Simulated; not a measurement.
## A computed optical spectrum

Method: LDA, independent particles, without spin-orbit coupling, line width 0.15 eV (Gaussian); metals get a typed carrier damping. The response is along the first axis of the cell.

(E (eV), Im ε): (0.50, 58.38), (1.00, 22.78), (1.50, 20.30), (2.00, 50.00), (2.50, 23.36), (3.00, 12.33), (3.50, 7.74), (4.00, 5.08), (4.50, 4.58), (5.00, 3.50), (5.50, 2.74), (6.00, 2.29), (6.50, 1.99), (7.00, 1.70), (7.50, 1.45), (8.00, 1.30), (8.50, 1.30), (9.00, 1.11), (9.50, 1.00), (10.00, 0.92), (10.50, 0.88), (11.00, 0.81), (11.50, 0.72), (12.00, 0.63), (12.50, 0.53), (13.00, 0.54), (13.50, 0.49), (14.00, 0.46), (14.50, 0.42), (15.00, 0.39), (15.50, 0.36), (16.00, 0.34)

Question: Which of these systems gave the spectrum?
A. Mg3CuN (Pm-3m)
B. Al2Cu (I4/mcm)
C. Al2Pt (Fm-3m)

Answer: B. Al2Cu (I4/mcm): a metal, with a Drude term, main peak of the conductivity above 1 eV at 2.04 eV. The others: Al2Pt (Fm-3m), a metal, with a Drude term, main peak of the conductivity above 1 eV at 8.42 eV; Mg3CuN (Pm-3m), a metal, with a Drude term, main peak of the conductivity above 1 eV at 1.30 eV.

Note: cells built here by substitution need not match a known phase.

Wall times in the study that this comes from, which may hold more runs than are used here (cutoff 420 eV), on shared hosts:

| run | level | formula | atoms | k-mesh | dense mesh | hardware | wall time |
| --- | --- | --- | --- | --- | --- | --- | --- |
| SCF and bands | PBE | Al2Cu | 6 | 6×6×6 | – | 4 threads of AMD EPYC 9R14 (Zen 4) | 1.8 s |
| SCF and optical response | LDA | Al2Cu | 6 | 6×6×6 | 6×6×6 | 4 threads of AMD EPYC 9R14 (Zen 4) | 28 s |
| SCF and bands | PBE | Al2Pt | 3 | 7×7×7 | – | 2 threads of Intel Xeon Platinum 8259CL at 2.50GHz (Skylake/Cascade Lake) | 9.4 s |
| SCF and optical response | LDA | Al2Pt | 3 | 9×9×9 | 12×12×12 | 2 threads of Intel Xeon Platinum 8259CL at 2.50GHz (Skylake/Cascade Lake) | 32 s |
| cell relaxation | PBE | Mg3CuN | 5 | 6×6×6 | – | 2 threads of Arm Neoverse V2 | 8.6 s |
| SCF and bands | PBE | Mg3CuN | 5 | 5×5×5 | – | 2 threads of Arm Neoverse V2 | 2.4 s |
| SCF and optical response | LDA | Mg3CuN | 5 | 7×7×7 | 8×8×8 | 2 threads of Arm Neoverse V2 | 61 s |
